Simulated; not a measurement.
# The self-interstitial O_i (6-fold void) in Na2MoO4 (Fd-3m) at charge +1, part 2 of 2

Wanted: the geometry of O_i (6-fold void) at charge +1 in Na2MoO4 (Fd-3m), and the states that it brings. We take a cell of 56 host atoms with 1 O put in.

Plane-wave PAW DFT, PBEsol and r2SCAN; relaxation and single points of a defect supercell at fixed charge in a uniform background.

So far: The structure; Relaxing the atoms, PBEsol.

## Step 2: Relaxing the atoms, PBEsol (continued)

Level of this step: plane-wave PAW DFT, PBEsol; relaxation of all atoms of a defect supercell at fixed charge in a uniform background.

Step by step (22 of 29):

```
step  energy less that of the first step (eV)  largest force component (eV/Å)
   1                                   0.0000                          5.0851
   2                                  -1.6226                          1.7186
   4                                  -2.0663                          0.5909
   5                                  -2.4218                          1.2410
   6                                  -2.8474                          1.4999
   8                                  -3.3818                          1.0040
   9                                  -3.7120                          1.5123
  10                                  -3.9494                          2.5799
  12                                  -4.4157                          0.3526
  13                                  -4.4524                          0.3432
  14                                  -4.4854                          0.2797
  16                                  -4.5010                          0.1370
  17                                  -4.5059                          0.0292
  18                                  -4.5066                          0.1615
  20                                  -4.5062                          0.1312
  21                                  -4.5092                          0.0140
  22                                  -4.5097                          0.0394
  24                                  -4.5099                          0.0348
  25                                  -4.5100                          0.0208
  26                                  -4.5099                          0.0367
  28                                  -4.5099                          0.0371
  29                                  -4.5100                          0.0039
```

Relaxation steps 16, 20, 23, 26, 28 were tried and not accepted.

The atoms that moved most (Å, from the sites as typed, ahead of the random displacement, the mean shift of all atoms taken out):

| atom | dx | dy | dz | length |
| --- | --- | --- | --- | --- |
| O57 | 1.379 | 0.259 | 0.090 | 1.406 |
| O36 | 0.478 | -0.398 | 0.190 | 0.650 |
| Na16 | 0.256 | 0.087 | -0.093 | 0.286 |
| Na8 | 0.039 | 0.242 | -0.088 | 0.261 |
| O39 | -0.185 | -0.096 | 0.111 | 0.237 |
| Na4 | 0.042 | 0.082 | -0.197 | 0.218 |
| Mo20 | -0.130 | -0.102 | 0.095 | 0.190 |
| O43 | -0.059 | 0.125 | 0.032 | 0.141 |

The largest force component ends at 0.0039 eV/Å, within the tolerance of 0.02 eV/Å. The energy fell by 4.51 eV, counted from the randomly displaced start.

Neighbours of O57 at the end:

```csv
atom,distance (Å)
O36,1.369
Mo20,2.093
Na8,2.370
Na4,2.472
O26,2.565
O54,2.628
O30,2.855
O49,2.955
```

Among the atoms that came to bonding distance: O36–O57 1.37 Å (from 1.98).

## Step 3: Levels and charges at this geometry

The relaxed structure is kept and the sampling changed to a 2×2×2 shifted mesh. This run also reports how far each state near the gap is spread, and the spin density at the nuclei.

The sampling is now a 2×2×2 shifted mesh.

The input, qp1_M1.point/input.yaml:

```yaml
crystal:
  checkpoint: "../qp1_M1.relax.run"
  host: checkpoint
total_charge: 1
basis:
  ecutwfc: 420
  xc_grid: 2
hamiltonian:
  xc: pbesol
kpoints:
  mp_grid: { grid: [2, 2, 2], shift: [0.5, 0.5, 0.5] }
magnetization:
  spin_polarized: true
  initial_magnetization: 1
  spin_locking: { lock_magnetization: hard }
scf:
  occupations: { method: fermi_dirac, width: 0.01 }
  max_iter: 100
output:
  forces: true
  eigenvalues: true
  charged_corrections:
    epsilon: 2.94
    static_epsilon: 6.43
    defect_position: [0.397476, 0.625, 0.352524]
  eigenstates: { localisation: true }
  populations: true
  efg: {}
checkpoint:
  read: "../qp1_M1.relax.run"
  write: "../qp1_M1.point.run"
  compress: false
  write_wavefunctions: false
  write_every: 100000
```

Started as:

```console
$ dft run input.yaml --threads 4 --pin off --max-ram 7536MiB --backend cpu --events-out ev --progress --plain --runs-dir out
```

Numbers of over 12 decimals in the logs are rounded to 6 here.

Output:

```text
[...]
crystal.checkpoint: the structure is that of <dir>, a `relax` run, at its step 29: its result, under pbesol at a charge of 1 e; 57 atoms read, 0 with a starting moment; crystal.structure_sha256 for this input is
Mo: output.efg is read without spin–orbit coupling, which moves field gradients at and beside such atoms by some per cent and up to a factor of two; PAW files take it under magnetization.noncollinear and magnetization.spin_orbit
[...]
Crystal: 57 atoms, lattice volume = 750.032 Å³
Basis set: ecut = 420 eV, 14771 PW (Γ), exchange–correlation on 128×128×128 points (8 copies of the dense FFT grid, shifted against one another)
Bands: 284, of which v1, the nominal top of the filled ones, is band 227 counted from 1 (226 counted from 0)
Symmetry: 1 space group operations
[...]
k-points: 4 of 8 (time reversal used)
[...]
Stability of the state it starts from, as read at its close in the collinear treatment: not read negative (Ritz values of 1 − χ₀K, real part plus size of imaginary part, from 0.96 to 1.0, by its mixing steps under no symmetry); [...]
Starting moments: Σ|m| = 1 μB on 57 of 57 sites; this step starts from the density that it was given
[...]
iter 1 solved again at ethr=2.05e-7 eV; its pass at ethr=3.10e-3 eV (dr2=9.29e-4 eV) is discarded
[...]
SCF iter   8: F=-81337.635480 eV  HF=-81337.635480 eV  |F-HF|=1.78e-9  |Δ(HF+E_count)|=   1.94e-9  Δρ=6.09e-7 (↑6.09e-7 ↓5.37e-7)  dr2=6.56e-9  dr2_m=5.53e-10  M=1.000 μB ∫|m|=1.133 μB  ethr=1.23e-11  ⟨swp⟩=3.0  Hψ=4816  notcnv=0
SCF 1 converged in 8 iterations: F = -81337.635480 eV  dr2 = 6.56e-9
[...]
SCF converged after 8 iterations
[...]
Magnetization: 1.0000 μB (227.0000 up, 226.0000 down)
Absolute magnetization: 1.1344 μB (∫|ρ↑−ρ↓|, with the PAW one-centre terms)
[...]
Per-site moments (μB) at R_I (Å): [(3.146130608960661e-5, 0.973948), (0.000181883, 0.964740), (1.7263815010168109e-6, 0.964148), [... 54 left out ...]
Free energy (F): -81337.635480 eV
[...]
Internal energy: -81337.635480 eV  (E = F + TS)
E sigma→0 (E₀):  -81337.635480 eV
Fermi energy:    4.695721 (↑ 6.074671, ↓ 4.691109) eV
[...]
--- Forces (eV/Å), atoms counted from 1 ---
  atom   1  Na     0.00150508     0.00157249    -0.00158988
  atom   2  Na    -0.00331476    -0.00047576     0.00296316
  [... 1 atom left out ...]
  atom   4  Na    -0.00005710    -0.00010810    -0.00224535
  [... 15 atoms left out ...]
  atom  20  Mo     0.00156108    -0.00232681     0.01438515
  [... 1 atom left out ...]
  atom  22  Mo    -0.01051592    -0.02718697    -0.02578205
  [... 3 atoms left out ...]
  atom  26  O      0.01381067     0.01576650     0.01396003
  [... 3 atoms left out ...]
  atom  30  O      0.00069346    -0.00104261    -0.00566901
  [... 5 atoms left out ...]
  atom  36  O     -0.00586664     0.02104139     0.01297612
  [... 5 atoms left out ...]
  atom  42  O      0.00217038     0.00254409     0.00067319
  [... 6 atoms left out ...]
  atom  49  O      0.00013859    -0.00116085    -0.00022698
  [... 4 atoms left out ...]
  atom  54  O     -0.00397510     0.01359921     0.01492841
  [... 2 atoms left out ...]
  atom  57  O      0.00705693    -0.02394587    -0.01577986
  max |Σ_I F_I| component: 2.13e-4 eV/Å
--- PAW observables at the nuclei: V_zz in 10²¹ V/m², potentials from the cell's mean, atoms counted from 1 ---
  [... 6 lines on atoms farther from the defect left out ...]
  atom   4  Na V_zz =    +0.992330   η = 0.5829   by run symmetry: allowed
            electrostatic potential = -978.947237 V   contact ρ = 5876.093976 e/Å³   contact ρ_s (e/Å³): all electrons -0.011795, valence -0.011453
  [... 30 lines on atoms farther from the defect left out ...]
  atom  20  Mo V_zz =   -13.949440   η = 0.7428   by run symmetry: allowed
[...]
atom  22  Mo V_zz =    -2.181667   η = 0.3506   by run symmetry: allowed
[...]
atom  26  O  V_zz =    +1.986399   η = 0.7179   by run symmetry: allowed
[...]
atom  30  O  V_zz =    -2.828337   η = 0.2861   by run symmetry: allowed
[...]
atom  36  O  V_zz =   +20.350885   η = 0.3668   by run symmetry: allowed
[...]
atom  42  O  V_zz =    +2.079574   η = 0.1310   by run symmetry: allowed
[...]
atom  49  O  V_zz =    -3.483058   η = 0.7903   by run symmetry: allowed
[...]
atom  54  O  V_zz =    -2.194445   η = 0.5036   by run symmetry: allowed
[...]
atom  57  O  V_zz =   +21.407864   η = 0.4421   by run symmetry: allowed
[...]
--- Charged-cell corrections in eV (Makov–Payne, q = +1.000 e, ε = 2.940 of the electrons, 6.430 with the ions) ---
[...]
E_corr1          = +0.764750  (monopole, q²α_M/2εL)
  F Makov-Payne    = n/a  (the rows are of the electrons' constant alone; dft place-levels tells what screens the charge)
[...]
--- Band table (eV; the first three rows and the last of 8) ---
[...]
[... further k-points left out ...]
--- Löwdin populations: 57 sites ---
  site symbol       q [e]    m [muB]
     0     Na      8.2515    -0.0001
     1     Na      8.2529     0.0001
  [... 1 atom left out ...]
     3     Na      8.2530    -0.0012
  [... 15 atoms left out ...]
    19     Mo     12.3953    -0.0169
  [... 1 atom left out ...]
    21     Mo     12.4072    -0.0130
  [... 3 atoms left out ...]
    25      O      6.6732     0.0363
  [... 3 atoms left out ...]
    29      O      6.5963     0.0031
  [... 5 atoms left out ...]
    35      O      6.1953     0.3704
  [... 5 atoms left out ...]
    41      O      6.6942     0.0007
  [... 6 atoms left out ...]
    48      O      6.5849    -0.0025
  [... 4 atoms left out ...]
    53      O      6.6754     0.0812
  [... 2 atoms left out ...]
    56      O      6.2146     0.4165
  spilling = 0.004586 (of n_electrons = 453.000000)
```

It took 3.7 min on 4 threads of Arm Neoverse N1, shared host; peak memory 4.3 GiB; 13 min of CPU time.

Reading the cycles: dr2 is the Hartree energy of the density residual (eV), the measure of convergence; HF is the Harris–Foulkes estimate of the energy, which meets the free energy F at convergence.

Under PBEsol at a 2×2×2 shifted mesh the largest force component on this structure is 0.03 eV/Å.

States next to the filling edge at the first k-point, on the run's own zero (eigenstates.tsv). The participation number counts the atoms that a state is spread over, of 57; bands count from 0.

```csv
spin,band,energy (eV),occupation,participation,largest share on,share
down,220,4.233,1.00,21.5,O37,0.09
down,221,4.263,1.00,21.0,O25,0.11
down,222,4.274,1.00,15.2,O25,0.15
down,223,4.309,1.00,21.7,O52,0.10
down,224,4.321,1.00,17.3,O53,0.12
down,225,4.324,1.00,19.0,O41,0.11
down,226,5.051,0.00,3.8,O57,0.38
down,227,7.839,0.00,3.0,Mo20,0.54
down,228,8.272,0.00,3.1,Mo20,0.53
down,229,8.732,0.00,4.8,Mo20,0.42
down,230,8.847,0.00,7.2,Mo22,0.34
up,221,4.246,1.00,23.8,O45,0.09
up,222,4.263,1.00,20.5,O25,0.10
up,223,4.281,1.00,17.6,O25,0.15
up,224,4.306,1.00,20.4,O25,0.12
up,225,4.318,1.00,17.6,O53,0.11
up,226,4.337,1.00,23.7,O51,0.10
up,227,7.808,0.00,3.0,Mo20,0.54
up,228,8.251,0.00,3.1,Mo20,0.53
up,229,8.699,0.00,4.3,Mo20,0.44
up,230,8.832,0.00,5.8,Mo22,0.38
up,231,8.847,0.00,7.9,Mo22,0.32
```

Under PBEsol at the first k-point of a 2×2×2 shifted mesh, the highest filled state is spin up, spread over 24 of 57 atoms, and the lowest empty one, 0.71 eV above it, is spin down, spread over 4 of 57 atoms.

Valence electrons by atom (Löwdin), nearest atoms first, with the excess over far atoms of the same element, which can also hold differences between inequivalent host sites (the log counts sites from 0):

```csv
atom,distance from the centre (Å),electrons,excess
O57,1.40,6.215,-0.480
O54,1.97,6.675,-0.019
Mo22,1.99,12.407,-0.003
Mo20,2.05,12.395,-0.015
O26,2.22,6.673,-0.021
O49,2.27,6.585,-0.110
O42,2.27,6.694,0.000
O30,2.46,6.596,-0.098
```

The largest moments in the atoms' spheres: O57 0.27, O36 0.25, O54 0.07, O56 0.05, O26 0.03, O27 0.03 μB.

Isotropic hyperfine couplings from the contact spin densities (Fermi contact term with core polarisation, no dipolar part), the largest:

```
atom  isotope  distance from the centre (Å)  contact spin density (e/Å³)  A (MHz)
 O57      17O                          1.40                        0.160    -14.4
 O36      17O                          2.53                        0.150    -13.5
Mo20     95Mo                          2.05                       -0.215      9.3
 O54      17O                          1.97                       0.0678     -6.1
 O56      17O                          4.86                       0.0557     -5.0
Mo22     95Mo                          1.99                      -0.0659      2.9
 O26      17O                          2.22                       0.0233     -2.1
 Na8     23Na                          3.28                      -0.0119     -2.1
 Na4     23Na                          3.09                      -0.0118     -2.1
 O27      17O                          4.83                       0.0225     -2.0
```

## Step 4: Single point, r2SCAN

r2SCAN on the same structure is run to see how far the result rests on the functional, though not on the errors that semilocal functionals share; the sampling changes too, to one point at (¼, ¼, ¼), so differences hold both changes. This run also reports how far each state near the gap is spread, and the spin density at the nuclei.

The sampling is now one point at (¼, ¼, ¼).

qp1_M1.r2scan/input.yaml, as its differences from qp1_M1.point/input.yaml of step 3:

```diff
@@ -5,8 +5,8 @@
 basis:
-  ecutwfc: 420
+  ecutwfc: 500
   xc_grid: 2
 hamiltonian:
-  xc: pbesol
+  xc: r2scan
 kpoints:
-  mp_grid: { grid: [2, 2, 2], shift: [0.5, 0.5, 0.5] }
+  mp_grid: { grid: [1, 1, 1], shift: [0.25, 0.25, 0.25] }
 magnetization:
@@ -29,4 +29,3 @@
 checkpoint:
-  read: "../qp1_M1.relax.run"
-  write: "../qp1_M1.point.run"
+  write: "../qp1_M1.r2scan.run"
   compress: false
```

Output:

```text
[...]
Warning: This run holds its total moment fixed (magnetization.spin_locking.lock_magnetization: hard) and mixes its density by anderson or broyden (scf.mixing.algorithm, typed or taken by auto). [...]
[...]
Crystal: 57 atoms, lattice volume = 750.032 Å³
Basis set: ecut = 500 eV, 19093 PW (Γ), exchange–correlation on 144×144×144 points (8 copies of the dense FFT grid, shifted against one another)
Bands: 284, of which v1, the nominal top of the filled ones, is band 227 counted from 1 (226 counted from 0)
Symmetry: 1 space group operations
[...]
k-points: 1
[...]
Starting moments: Σ|m| = 1 μB on 2 of 57 sites
[...]
atom  57  O  V_zz =   +22.092610   η = 0.5694   by run symmetry: allowed
[...]
E_corr1          = +0.764750  (monopole, q²α_M/2εL)
[...]
--- Band table (eV) ---
[...]
--- Löwdin populations: 57 sites ---
  site symbol       q [e]    m [muB]
     0     Na      8.2340    -0.0000
     1     Na      8.2354    -0.0001
  [... 1 atom left out ...]
     3     Na      8.2359    -0.0016
[...]
19     Mo     12.2782    -0.0212
  [... 1 atom left out ...]
    21     Mo     12.2929    -0.0155
[...]
25      O      6.7172     0.0269
[...]
29      O      6.6285     0.0009
[...]
35      O      6.2007     0.4015
  [... 5 atoms left out ...]
    41      O      6.7350     0.0005
  [... 6 atoms left out ...]
    48      O      6.6169    -0.0058
  [... 4 atoms left out ...]
    53      O      6.7201     0.0744
  [... 2 atoms left out ...]
    56      O      6.2129     0.4542
  spilling = 0.004529 (of n_electrons = 453.000000)
[key lines of the parts left out:]
SCF converged after 17 iterations
Magnetization: 1.0000 μB (227.0000 up, 226.0000 down)
Free energy (F): -82364.980469 eV
Fermi energy:    4.518885 (↑ 5.868723, ↓ 4.516065) eV
```

Elapsed: 3.2 min, on 4 threads; peak memory 3.2 GiB.

Under r2SCAN at one point at (¼, ¼, ¼) the largest force component on this structure is 0.36 eV/Å, so it isn't at rest in these settings.

Under r2SCAN at one point at (¼, ¼, ¼), the highest filled state is spin down, spread over 18 of 57 atoms, and the lowest empty one, 1.02 eV above it, is spin down, spread over 3 of 57 atoms.

The largest moments in the atoms' spheres: O57 0.31, O36 0.28, O54 0.06, O56 0.05, O26 0.02, O27 0.02 μB.

Contact couplings A = (2/3) μ0 ge μB gN μN ρs / (2S h), for each element's most abundant magnetic isotope:

```csv
atom,isotope,distance from the centre (Å),contact spin density (e/Å³),A (MHz)
O57,17O,1.40,0.513,-46.1
O36,17O,2.53,0.466,-41.9
Mo20,95Mo,2.05,-0.259,11.3
O54,17O,1.97,0.115,-10.3
O56,17O,4.86,0.0869,-7.8
```

## Step 5: What came out

```json
{
 "charge": "+1",
 "total moment": "1.00 μB, locked in the input",
 "energy gained in the first finished relaxation of this state as set up": "4.51 eV, from the start as set up",
 "largest displacement from the places given at the start (PBEsol)": "1.41 Å",
 "neighbours of O57 (PBEsol)": "O 1.37, Mo 2.09, Na 2.37, Na 2.47, O 2.56, O 2.63 Å",
 "highest filled state at the first k-point (PBEsol, 2×2×2 shifted mesh)": "spin up, spread over 24 of 57 atoms",
 "lowest empty state at the first k-point (PBEsol, 2×2×2 shifted mesh)": "0.71 eV above it, spin down, spread over 4 of 57 atoms",
 "largest moment in an atom's sphere (PBEsol, 2×2×2 shifted mesh)": "0.27 μB on O57",
 "largest contact hyperfine coupling (PBEsol, 2×2×2 shifted mesh)": "-14.4 MHz (17O, O57)",
 "highest filled state at the first k-point (r2SCAN, one point at (¼, ¼, ¼))": "spin down, spread over 18 of 57 atoms",
 "lowest empty state at the first k-point (r2SCAN, one point at (¼, ¼, ¼))": "1.02 eV above it, spin down, spread over 3 of 57 atoms",
 "largest moment in an atom's sphere (r2SCAN, one point at (¼, ¼, ¼))": "0.31 μB on O57"
}
```

What this shows: At charge +1 the cell relaxes by 4.51 eV from its start (a figure that depends in part on that start) in its first finished relaxation; after the last one (PBEsol) atoms stand up to 1.41 Å from the places given at the start; at the first k-point (PBEsol, 2×2×2 shifted mesh) the highest filled state is spread over 24 of 57 atoms and the lowest empty one lies 0.71 eV above it. The energy fell by 4.510 eV from the randomly displaced start; against the sites as typed, O57 ends farthest off, by 1.41 Å, once the mean shift is taken out. O57 ends 1.40 Å from where it was put, so the defect's name tells the start alone. Limits (PBEsol results): PBEsol makes the gap too small and tends to spread out bound carriers.

[Logs are printed without paths, hosts, clocks, repeated set-up lines and the standing remarks that a program may print on its own settings, such as how far it seeks lower states.]

[Hosts, paths, dates, database ids (printed as entryN), source tags and the programs' standing remarks are cut or masked in the printed files.]

[A defect's name tells the site on which it was built; relaxed atoms can leave that site.]

[For some hosts the program warned that the k-mesh of the response run may be too coarse for force constants and the static dielectric constant; such warnings are not shown here.]
